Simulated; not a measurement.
The crystal is GeSe (Pnma).

The database entry behind the starting cell differs from later determinations by our own check (about 0.3 % short), so it need not match the best structure at ambient conditions.

The structure is orthorhombic, space group Pnma (No. 62). Conventional cell: a = 10.790 Å, b = 3.820 Å, c = 4.380 Å, α = 90.00°, β = 90.00°, γ = 90.00°. Ge has 3 Se at 2.54 to 2.58 Å nearest. Se has 3 Ge at 2.54 to 2.58 Å nearest. Farther neighbours and most contacts between anions are not listed.

```yaml
crystal:
  lattice:
    - [10.79000, 0.00000, 0.00000]
    - [0.00000, 3.82000, 0.00000]
    - [0.00000, 0.00000, 4.38000]
  atoms:
    - { symbol: Ge, position: [0.12100, 0.75000, 0.89400] }
    - { symbol: Ge, position: [0.62100, 0.75000, 0.60600] }
    - { symbol: Ge, position: [0.37900, 0.25000, 0.39400] }
    - { symbol: Ge, position: [0.87900, 0.25000, 0.10600] }
    - { symbol: Se, position: [0.85200, 0.75000, 0.49700] }
    - { symbol: Se, position: [0.35200, 0.75000, 0.00300] }
    - { symbol: Se, position: [0.64800, 0.25000, 0.99700] }
    - { symbol: Se, position: [0.14800, 0.25000, 0.50300] }
```

The cell and positions come from the Crystallography Open Database and are kept as given unless a step says otherwise.

Gaps computed with an electronic-structure code without a self-energy: PBE 0.64 eV.

Estimate the G0W0@PBE gap with 2×4×4 mesh, 2130 empty bands, screening to 300 eV, hard PAW files.

About 1.10 eV: on its mesh the run moves the gap from 0.73 eV by +0.47 eV, and the mesh misses the edges by 0.10 eV. Bands and cutoff are finite, so the gap is not at the basis limit. The miss can reach some tenths of an eV and take either sign; the mesh is an error of its own. The 2×4×4 mesh is coarse for this cell (its supercell is 15 Å along the shortest edge). The RPA ε∞ on it, from the PBE start, is 13.16, 14.10 and 21.60; such meshes misread the long-range screening, most where the gap is narrow. The many-body steps are scalar-relativistic: spin-orbit coupling is not in them.

Wall times of the underlying runs (PBE, GeSe, 8 atoms), all on 1 × NVIDIA H100 80GB HBM3 (shared by up to 3 runs) with 3 threads of AMD EPYC 7R13 (Zen 3), shared host:

| run | k-mesh | cutoff | empty bands | screening cutoff | frequencies | wall time |
| --- | --- | --- | --- | --- | --- | --- |
| SCF and bands | 2×6×6 | 420 eV | – | – | – | 4.6 s |
| G0W0 | 2×4×4 | 820 eV | 2130 | 300 eV | contour deformation | 6.6 min |

[Paths, hosts, dates, memory and timing lines, banners, echoed tables and standing remarks are left out of the program output.]

[Logs are printed without paths, hosts, clocks, repeated set-up lines and the standing remarks that a program may print on its own settings, such as how far it seeks lower states.]

[Runs of the session that timed out or met a known fault of the program may be left out.]

[Cells called generated may have been cut or substituted from an entry of the Crystallography Open Database or the Materials Project.]

[Hosts, paths, dates, database ids (printed as entryN), source tags and the programs' standing remarks are cut or masked in the printed files.]
